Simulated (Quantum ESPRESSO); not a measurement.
# Core-hole calculation of the In K edge in InTe (Pm-3m)

What does one-electron theory with a core hole give for the In K edge of InTe (Pm-3m)?

Program: Quantum ESPRESSO 7.5. Level of theory: X-ray absorption near-edge structure, plane-wave PAW LDA, one-electron final states by a Lanczos continued fraction. Results are calculated unless marked as measured.

## (1) The structure

Symmetry: Pm-3m, No. 221, cubic system. Conventional cell: a = 3.610 Å, b = 3.610 Å, c = 3.610 Å, α = 90.00°, β = 90.00°, γ = 90.00°. Te has 8 In at 3.13 Å nearest. Nearest to In lie 8 Te at 3.13 Å. Farther neighbours and most contacts between anions are not listed.

## (2) The field without a hole

A plain self-consistent run shows whether there is a gap, which decides the set-up of the core-hole run.

The PAW data sets are made with ld1.x, with reconstruction data.

The input, scf.in:

```
&control
   calculation='scf', prefix='x', pseudo_dir='../pp', outdir='tmp', tprnfor=.true.
/
&system
   ibrav=0, nat=2, ntyp=2, nbnd=14
   ecutwfc=41, ecutrho=240
   occupations='smearing', smearing='mv', degauss=0.015
/
&electrons
   conv_thr=2.0e-08, electron_maxstep=120
   mixing_beta=0.5
/
ATOMIC_SPECIES
Te 1.0 Te.lda-n-kjpaw.UPF
In3 1.0 In.lda-dn-kjpaw.UPF
CELL_PARAMETERS angstrom
  3.61000000 0.00000000 0.00000000
  0.00000000 3.61000000 0.00000000
  0.00000000 0.00000000 3.61000000
ATOMIC_POSITIONS crystal
Te   0.50000000 0.50000000 0.50000000
In3  0.00000000 0.00000000 0.00000000
K_POINTS automatic
7 7 7 0 0 0
```

Run with:

```console
$ OMP_NUM_THREADS=1 mpirun --oversubscribe --bind-to none -np 4 pw.x -nk 4 -in scf.in > scf.out
```

The log of the run:

```text
     [... banner and references ...]
using ibrav=0 with symmetry is DISCOURAGED, use correct ibrav instead

     G-vector sticks info
     --------------------

     Using Slab Decomposition

     bravais-lattice index     =            0
     lattice parameter (alat)  =       6.8219  a.u.
     unit-cell volume          =     317.4813 (a.u.)^3
     number of atoms/cell      =            2
     number of atomic types    =            2
     number of electrons       =        19.00
     number of Kohn-Sham states=           14
     kinetic-energy cutoff     =      41.0000  Ry
     charge density cutoff     =     240.0000  Ry
     scf convergence threshold =      2.0E-08
     mixing beta               =       0.5000
     number of iterations used =            8  plain     mixing
     Exchange-correlation= SLA  PZ   NOGX NOGC
                           (   1   1   0   0   0   0   0)

     celldm(1)=   6.821911  celldm(2)=   0.000000  celldm(3)=   0.000000
     celldm(4)=   0.000000  celldm(5)=   0.000000  celldm(6)=   0.000000

     crystal axes: (cart. coord. in units of alat)
               a(1) = (   1.000000   0.000000   0.000000 )
               a(2) = (   0.000000   1.000000   0.000000 )
               a(3) = (   0.000000   0.000000   1.000000 )

     reciprocal axes: (cart. coord. in units 2 pi/alat)
               b(1) = (  1.000000  0.000000  0.000000 )
               b(2) = (  0.000000  1.000000  0.000000 )
               b(3) = (  0.000000  0.000000  1.000000 )

     PseudoPot. #1 for Te:     Pseudo is Projector augmented-wave + core cor, Zval =  6.0

     PseudoPot. #2 for In:     Pseudo is Projector augmented-wave + core cor, Zval = 13.0

     atomic species   valence    mass     pseudopotential
     Te                6.00     1.00000     Te( 1.00)
     In3              13.00     1.00000     In( 1.00)

     48 Sym. Ops., with inversion, found

   Cartesian axes

     site n.     atom                  positions (alat units)
         1        Te     tau(   1) = (   0.5000000   0.5000000   0.5000000  )
         2        In3    tau(   2) = (   0.0000000   0.0000000   0.0000000  )

     number of k points=    20  Marzari-Vanderbilt smearing, width (Ry)=  0.0150
                       cart. coord. in units 2pi/alat
        k(    1) = (   0.0000000   0.0000000   0.0000000), wk =   0.0058309
        k(    2) = (   0.0000000   0.0000000   0.1428571), wk =   0.0349854
        k(    3) = (   0.0000000   0.0000000   0.2857143), wk =   0.0349854
        k(    4) = (   0.0000000   0.0000000   0.4285714), wk =   0.0349854
        k(    5) = (   0.0000000   0.1428571   0.1428571), wk =   0.0699708
[...]
k(   18) = (   0.2857143   0.2857143   0.4285714), wk =   0.1399417
        k(   19) = (   0.2857143   0.4285714   0.4285714), wk =   0.1399417
        k(   20) = (   0.4285714   0.4285714   0.4285714), wk =   0.0466472

     Dense  grid:    19933 G-vectors     FFT dimensions: (  36,  36,  36)

     Smooth grid:    11123 G-vectors     FFT dimensions: (  27,  27,  27)

     Initial potential from superposition of free atoms

     starting charge      18.9971, renormalised to      19.0000
     Starting wfcs are   13 randomized atomic wfcs +    1 random wfcs
     Checking if some PAW data can be deallocated...

     per-process dynamical memory:    35.6 Mb

     Self-consistent Calculation

     iteration #  1     ecut=    41.00 Ry     beta= 0.50
     Davidson diagonalization with overlap
     ethr =  1.00E-02,  avg # of iterations =  4.6

     Threshold (ethr) on eigenvalues was too large:
     Diagonalizing with lowered threshold

     Davidson diagonalization with overlap
     ethr =  9.55E-05,  avg # of iterations =  4.7

     total energy              =    -751.60208519 Ry
     estimated scf accuracy    <       0.01774682 Ry

     iteration #  2     ecut=    41.00 Ry     beta= 0.50
     Davidson diagonalization with overlap
     ethr =  9.34E-05,  avg # of iterations =  2.0

     total energy              =    -751.60616850 Ry
     estimated scf accuracy    <       0.00188525 Ry

     iteration #  3     ecut=    41.00 Ry     beta= 0.50
     Davidson diagonalization with overlap
     ethr =  9.92E-06,  avg # of iterations =  2.0

     total energy              =    -751.60640189 Ry
     estimated scf accuracy    <       0.00025088 Ry

     iteration #  4     ecut=    41.00 Ry     beta= 0.50
     Davidson diagonalization with overlap
     ethr =  1.32E-06,  avg # of iterations =  2.4

     total energy              =    -751.60641756 Ry
     estimated scf accuracy    <       0.00000901 Ry

     iteration #  5     ecut=    41.00 Ry     beta= 0.50
     Davidson diagonalization with overlap
     ethr =  4.74E-08,  avg # of iterations =  3.2

     total energy              =    -751.60642135 Ry
     estimated scf accuracy    <       0.00000054 Ry

     iteration #  6     ecut=    41.00 Ry     beta= 0.50
     Davidson diagonalization with overlap
     ethr =  2.86E-09,  avg # of iterations =  2.5

     total energy              =    -751.60642143 Ry
     estimated scf accuracy    <       0.00000004 Ry

     iteration #  7     ecut=    41.00 Ry     beta= 0.50
     Davidson diagonalization with overlap
     ethr =  2.34E-10,  avg # of iterations =  3.1

     End of self-consistent calculation

          k = 0.0000 0.0000 0.0000 (  1365 PWs)   bands (ev):

    -3.8230  -3.8230  -3.6390  -3.6390  -3.6390  -2.8237   8.1416   9.1090
     9.1090   9.1090  14.7624  14.7624  19.5361  19.5361

          k = 0.0000 0.0000 0.1429 (  1382 PWs)   bands (ev):

    -3.8203  -3.7939  -3.6543  -3.6543  -3.6380  -2.6245   6.4639   9.3503
     9.3503  10.0498  14.9281  16.0105  18.4859  18.4860

          k = 0.0000 0.0000 0.2857 (  1410 PWs)   bands (ev):

    -3.8143  -3.7304  -3.6885  -3.6885  -3.6358  -2.0737   4.3515  10.0109
    10.0109  10.9925  15.4061  15.7409  16.5278  16.5278

          k = 0.0000 0.0000 0.4286 (  1414 PWs)   bands (ev):

    -3.8094  -3.7156  -3.7156  -3.6802  -3.6341  -1.4356   2.8634  10.7802
    10.7802  12.1468  13.8303  14.9972  14.9972  16.0375

          k = 0.0000 0.1429 0.1429 (  1404 PWs)   bands (ev):

    -3.8049  -3.7765  -3.6838  -3.6558  -3.6495  -2.4118   6.1617   7.9344
     9.5779  11.3326  15.5509  16.5511  16.5542  18.0002

[...]
k = 0.2857 0.2857 0.4286 (  1408 PWs)   bands (ev):

    -3.8560  -3.7774  -3.7383  -3.6512  -3.5937   0.0037   4.7185   7.0351
     8.2003   9.3776  11.4789  13.6581  15.6629  21.7734

          k = 0.2857 0.4286 0.4286 (  1415 PWs)   bands (ev):

    -3.8778  -3.7761  -3.7714  -3.6208  -3.5580   0.4282   5.6422   6.3394
     8.0562   8.4962  11.6639  12.3245  13.7849  22.6407

          k = 0.4286 0.4286 0.4286 (  1415 PWs)   bands (ev):

    -3.8343  -3.8136  -3.8136  -3.5563  -3.5563   0.6922   6.6366   7.3717
     7.3717   8.4530  10.4376  10.4376  11.7329  26.5050

     the Fermi energy is    11.0176 ev

!    total energy              =    -751.60642145 Ry
     total all-electron energy =    -25331.095782 Ry
     estimated scf accuracy    <          3.5E-09 Ry
     smearing contrib. (-TS)   =      -0.00043106 Ry
     internal energy E=F+TS    =    -751.60599039 Ry

     The total energy is F=E-TS. E is the sum of the following terms:
     one-electron contribution =     -32.81319635 Ry
     hartree contribution      =      33.42999315 Ry
     xc contribution           =     -62.30173909 Ry
     ewald contribution        =    -103.59970434 Ry
     one-center paw contrib.   =    -586.32134376 Ry

     convergence has been achieved in   7 iterations

     Forces acting on atoms (cartesian axes, Ry/au):

     atom    1 type  1   force =     0.00000000    0.00000000    0.00000000
     atom    2 type  2   force =     0.00000000    0.00000000    0.00000000

     Total force =     0.000000     Total SCF correction =     0.000000

     XML data file, charge density, pseudopotentials, collected wavefunctions

=------------------------------------------------------------------------------=
   JOB DONE.
=------------------------------------------------------------------------------=
```

Elapsed: 2.9 s, on 4 MPI ranks of Arm Neoverse V1, shared host; peak memory 0.07 GiB; 11 s of CPU time.

Absorbing atoms carry a label of their own (element plus a letter or digit), as the spectrum program needs them as separate species.

The mesh shows no gap, so the system is treated as a metal and the core electron is put at the Fermi level (neutral cell).

## (3) Spectrum without a core hole, In atom 2

This cheap baseline ignores the attraction of the hole: it shows the absorber's empty states as they are in the ground state.

The absorber has 8 Te at 3.13 Å (cubic, site symmetry m-3m).

The input, xspectra.in:

```
&input_xspectra
   calculation='xanes_dipole', edge='K'
   prefix='x', outdir='tmp', xiabs=2, xe0=11.0176
   xonly_plot=.false., x_save_file='xanes.sav'
   xniter=3000, xcheck_conv=20, xerror=0.005
   xcoordcrys=.false., xepsilon(1)=1, xepsilon(2)=0, xepsilon(3)=0
/
&plot
   xnepoint=501, xemin=-10, xemax=70, terminator=.true., cut_occ_states=.true.
   xgamma=0.4
/
&pseudos
   filecore='../In.wfc'
/
&cut_occ
   cut_desmooth=0.1, cut_stepl=0.05, cut_stepu=0.05, cut_ierror=1e-5
/
7 7 7 0 0 0
```

Run with:

```console
$ OMP_NUM_THREADS=1 mpirun --oversubscribe --bind-to none -np 4 xspectra.x -nk 4 -in xspectra.in > xspectra.out
```

The log of the run:

```text
     [... banner and references ...]
Reading input_file

     calculation: xanes_dipole

     xepsilon  [cartesian coordinates]:   1.000000   0.000000   0.000000

     xonly_plot: FALSE
        => complete calculation: Lanczos + spectrum plot

     filecore (core-wavefunction file): ../In.wfc

     main plot parameters:
        cut_occ_states: TRUE
        gamma_mode:  constant
        -> using xgamma [eV]:  0.40
        xemin [eV]: -10.00
        xemax [eV]:  70.00
        xnepoint:  501
        xe0 [eV]:  11.017600 (energy zero read in input file)

[...]
x_save_file name:
     ->  xanes.sav
     x_save_file version:  2

     ... End STEP 1 ...

     ... Begin STEP 2 ...

     The spectrum is calculated using the following parameters:
        xe0 [eV]:   11.0176
        the occupied states are elimintate from the spectrum
        xemin [eV]: -10.00
        xemax [eV]:  70.00
        xnepoint:  501
        constant broadening parameter [eV]:    0.400
        Core level energy [eV]: -0.2794E+05
         (from electron binding energy of neutral atoms in X-ray data booklet)

     Cross-section successfully written in xanes.dat

     ... End STEP 2 ...

                                END JOB XSpectra
```

Run time: 23 s. Hardware: 4 MPI ranks; peak memory 0.07 GiB; 92 s of CPU time.

The core hole lives too briefly for so narrow a line (tabulated full width 7.9 eV). The run keeps xgamma small, and the tables are broadened afterwards: Lorentzian half width 3.96 eV (not a setting of the program: the run's 0.4 eV curve was folded afterwards with a further Lorentzian).

The In K spectrum, In atom 2, no core hole (energy from the energy zero of the input (xe0, at the border of filled and empty states); intensity scaled to a mean of 1 over the first 20 eV; folded afterwards to Lorentzian half width 3.96 eV; the points at xe0, where the cut of filled states can leave a spike, are interpolated):

```csv
E (eV),intensity
-2.00,0.43
-1.25,0.50
-0.50,0.58
0.25,0.67
1.00,0.77
1.75,0.87
2.50,0.96
3.25,1.04
4.00,1.11
4.75,1.14
5.50,1.15
6.25,1.13
7.00,1.09
7.75,1.04
8.50,1.00
9.25,0.96
10.00,0.94
10.75,0.94
11.50,0.94
12.25,0.96
13.00,0.97
13.75,0.99
14.50,1.00
15.25,1.02
16.00,1.03
16.75,1.04
17.50,1.05
18.25,1.05
19.00,1.05
19.75,1.06
20.50,1.06
21.25,1.08
22.00,1.09
22.75,1.10
23.50,1.12
24.25,1.13
25.00,1.14
25.75,1.16
26.50,1.17
27.25,1.19
28.00,1.20
28.75,1.20
29.50,1.18
30.25,1.16
31.00,1.13
31.75,1.10
```

Main maxima below 30 eV (height): 5.4 eV (1.15) and 28.4 eV (1.20). A K edge sees empty p states on the absorber.

## (4) Supercell without a hole, the energy reference

The photon energy needs a difference of total energies, so the cell and mesh of the coming hole run are first run without a hole.

The input, scf.in:

```
&control
   calculation='scf', prefix='x', pseudo_dir='../pp', outdir='tmp', tprnfor=.true.
/
&system
   ibrav=0, nat=8, ntyp=2, nbnd=47
   ecutwfc=41, ecutrho=240
   occupations='smearing', smearing='mv', degauss=0.015
/
&electrons
   conv_thr=8.0e-08, electron_maxstep=120
   mixing_beta=0.5
/
ATOMIC_SPECIES
Te 1.0 Te.lda-n-kjpaw.UPF
In 1.0 In.lda-dn-kjpaw.UPF
CELL_PARAMETERS angstrom
  3.61000000 3.61000000 3.61000000
  -3.61000000 3.61000000 -3.61000000
  -3.61000000 -3.61000000 3.61000000
ATOMIC_POSITIONS crystal
Te   0.50000000 0.00000000 0.00000000
Te   0.50000000 0.50000000 0.50000000
Te   0.00000000 0.00000000 0.50000000
Te   0.00000000 0.50000000 0.00000000
In   0.00000000 0.00000000 0.00000000
In   0.00000000 0.50000000 0.50000000
In   0.50000000 0.00000000 0.50000000
In   0.50000000 0.50000000 0.00000000
K_POINTS automatic
5 5 5 0 0 0
```

Run with:

```console
$ OMP_NUM_THREADS=1 mpirun --oversubscribe --bind-to none -np 4 pw.x -nk 4 -in scf.in > scf.out
```

The log of the run:

```text
     [... banner and references ...]
[banner, memory and clock lines left out]
Found identity + (  0.0000 -0.5000 -0.5000) symmetry
     This is a supercell, fractional translations are disabled
     using ibrav=0 with symmetry is DISCOURAGED, use correct ibrav instead

     G-vector sticks info

     bravais-lattice index     =            0
     lattice parameter (alat)  =      11.8159  a.u.
     unit-cell volume          =    1269.9254 (a.u.)^3
[...]
atom    1 type  1   force =    -0.00000000    0.00000000   -0.00000000
     atom    2 type  1   force =     0.00000000   -0.00000000   -0.00000000
     atom    3 type  1   force =     0.00000000   -0.00000000    0.00000000
[...]
atom    7 type  2   force =    -0.00000000   -0.00000000   -0.00000000
     atom    8 type  2   force =     0.00000000    0.00000000   -0.00000000

     Total force =     0.000000     Total SCF correction =     0.000000

     XML data file, charge density, pseudopotentials, collected wavefunctions
[key lines of the parts left out:]
!    total energy              =   -3006.41688318 Ry
the Fermi energy is    10.7818 ev
convergence has been achieved in   7 iterations
```

It took 20 s on 4 MPI ranks; peak memory 0.17 GiB; 81 s of CPU time.

Reference energy: -1378588.343 eV with the cores included.

## (5) The atom with a core hole

The frozen core must hold the hole, so the absorber gets a data set of its own.

The input, In.lda-dn-kjpaw-1sch.ld1.in:

```
&input
   title='In', zed=49., rel=1, iswitch=3, dft='PZ',
   config='1s1 2s2 2p6 3s2 3p6 3d10 4s2 4p6 5s2 5p2 4d10'
/
&inputp
   file_pseudopw='In.lda-dn-kjpaw-1sch.UPF', author='',
   lpaw=.true.,
   pseudotype=3,
   lloc=-1,
   rcloc=1.9,
   which_augfun='PSQ',
   rmatch_augfun_nc=.true.,
   nlcc=.true.,
   new_core_ps=.true.,
   rcore=1.2,
   tm=.true.,
   zval=14,
   lgipaw_reconstruction=.true., use_paw_as_gipaw=.true.
/
6
5S  1  0  2.00  0.00  1.80  2.00  0.0
5S  1  0  0.00  3.00  1.80  2.00  0.0
5P  2  1  2.00  0.00  1.90  2.50  0.0
5P  2  1  0.00  6.00  1.90  2.50  0.0
4D  3  2  10.00  0.00  1.40  1.70  0.0
4D  3  2  0.00  5.00  1.40  1.70  0.0
```

Run with:

```console
$ ld1.x < In.lda-dn-kjpaw-1sch.ld1.in > In.lda-dn-kjpaw-1sch.ld1.out
```

The log of the run:

```text
     [... banner and references ...]
PAW data will be used for GIPAW calculation
     --------------------------- All-electron run ----------------------------

     In
     scalar relativistic calculation

     atomic number is 49.00
     dft =PZ   lsd =0 sic =0 latt =0  beta=0.20 tr2=1.0E-14
     Exchange-correlation= PZ
                           (   1   1   0   0   0   0   0)
     mesh =1241 r(mesh) = 100.30140 a.u. xmin = -7.00 dx = 0.01250
     1 Ry =  13.60569312 eV, c = 137.03599908

     n l     nl                  e(Ry)          e(Ha)          e(eV)
     1 0     1S 1( 1.00)     -2084.6193     -1042.3097    -28362.6907
     2 0     2S 1( 2.00)      -317.4475      -158.7237     -4319.0931
     2 1     2P 1( 6.00)      -288.3045      -144.1523     -3922.5831
[...]
3 2     3D 1(10.00)       -34.9086       -17.4543      -474.9561
[...]
4 2     4D 1(10.00)        -1.9202        -0.9601       -26.1251

     final scf error:  8.8E-15 reached in  46 iterations

     Etot =   -9693.024261 Ry,   -4846.512130 Ha, -131880.313523 eV

     Ekin =   10032.234067 Ry,    5016.117034 Ha,  136495.498058 eV
     Encl =  -23921.665279 Ry,  -11960.832640 Ha, -325470.836777 eV
     Eh   =    4475.232259 Ry,    2237.616130 Ha,   60888.636773 eV
     Exc  =    -278.825308 Ry,    -139.412654 Ha,   -3793.611577 eV

     normalization and overlap integrals

     s(1S/1S) =  1.000000  <r> =   0.0295  <r2> =    0.0012  r(max) =   0.0192
     s(1S/2S) = -0.012882
     s(1S/3S) = -0.005388
     s(1S/4S) = -0.002409
[...]
s(2S/2S) =  1.000000  <r> =   0.1268  <r2> =    0.0189  r(max) =   0.1076
[...]
s(2P/2P) =  1.000000  <r> =   0.1099  <r2> =    0.0147  r(max) =   0.0849
[...]
Encl =  -23921.665279 Ry,  -11960.832640 Ha, -325470.836777 eV
     Eh   =    4475.232259 Ry,    2237.616130 Ha,   60888.636773 eV
     Exc  =    -278.825308 Ry,    -139.412654 Ha,   -3793.611577 eV

     normalization and overlap integrals

[...]
s(3S/5S) = -0.000299
[...]
s(3P/5P) = -0.000195
     s(3D/3D) =  1.000000  <r> =   0.3146  <r2> =    0.1175  r(max) =   0.2517
     s(3D/4D) = -0.000526
     s(4S/4S) =  1.000000  <r> =   0.8239  <r2> =    0.7687  r(max) =   0.7469
     s(4S/5S) = -0.000186
     s(4P/4P) =  1.000000  <r> =   0.8868  <r2> =    0.8996  r(max) =   0.7852
     s(4P/5P) = -0.000119
     s(5S/5S) =  1.000000  <r> =   2.4028  <r2> =    6.6024  r(max) =   2.0303
     s(5P/5P) =  1.000000  <r> =   3.2180  <r2> =   12.1293  r(max) =   2.5426
     s(4D/4D) =  1.000000  <r> =   1.0989  <r2> =    1.4388  r(max) =   0.8897

     ------------------------ End of All-electron run ------------------------

     ---------------------- Testing the pseudopotential ----------------------

     In
     scalar relativistic calculation

     atomic number is 49.00   valence charge is 14.00
     dft = SLA  PZ   NOGX NOGC   lsd =0 sic =0 latt =0  beta=0.20 tr2=1.0E-14
     mesh =1241 r(mesh) = 100.30140 xmin = -7.00 dx = 0.01250

     n l     nl             e AE (Ry)        e PS (Ry)    De AE-PS (Ry)
     1 0     5S   1( 2.00)       -0.78260       -0.78260        0.00000
     2 1     5P   1( 2.00)       -0.28622       -0.28622        0.00000
     3 2     4D   1(10.00)       -1.92016       -1.92016        0.00000

     eps = 5.8E-16  iter =  4

     Etot =   -9693.024261 Ry,   -4846.512130 Ha, -131880.313523 eV
     Etotps =  -391.239720 Ry,    -195.619860 Ha,   -5323.087568 eV

     Ekin =     258.038315 Ry,     129.019157 Ha,    3510.790127 eV
     Encl =    -491.358743 Ry,    -245.679371 Ha,   -6685.276270 eV
     Ehrt =     120.906007 Ry,      60.453004 Ha,    1645.010031 eV
     Ecxc =    -278.825299 Ry,    -139.412650 Ha,   -3793.611457 eV
     (Ecc =     -23.858542 Ry,     -11.929271 Ha,    -324.612007 eV)

     ---------------------- End of pseudopotential test ----------------------
```

Elapsed: 0.85 s, on 1 MPI rank; peak memory 0.16 GiB.

Removing the core electron and adding it to the valence shell costs the free atom 28025.9 eV.

[end of part 1 of 3]

[Banner, clock and machine lines of the logs are left out without a mark of their own.]

[Logs are printed without paths, hosts, clocks, repeated set-up lines and the standing remarks that a program may print on its own settings, such as how far it seeks lower states.]

[Hosts, paths, dates, database ids (printed as entryN), source tags and the programs' standing remarks are cut or masked in the printed files.]

[Lists of maxima count a maximum above −3 eV only where it reaches 4 % of the highest in the window and stands out from its surroundings by 2 % of it (1.5 % where it reaches 55 %); shoulders and weaker maxima are passed over, and of the rest the first, up to two pre-edge ones and the few strongest are named.]
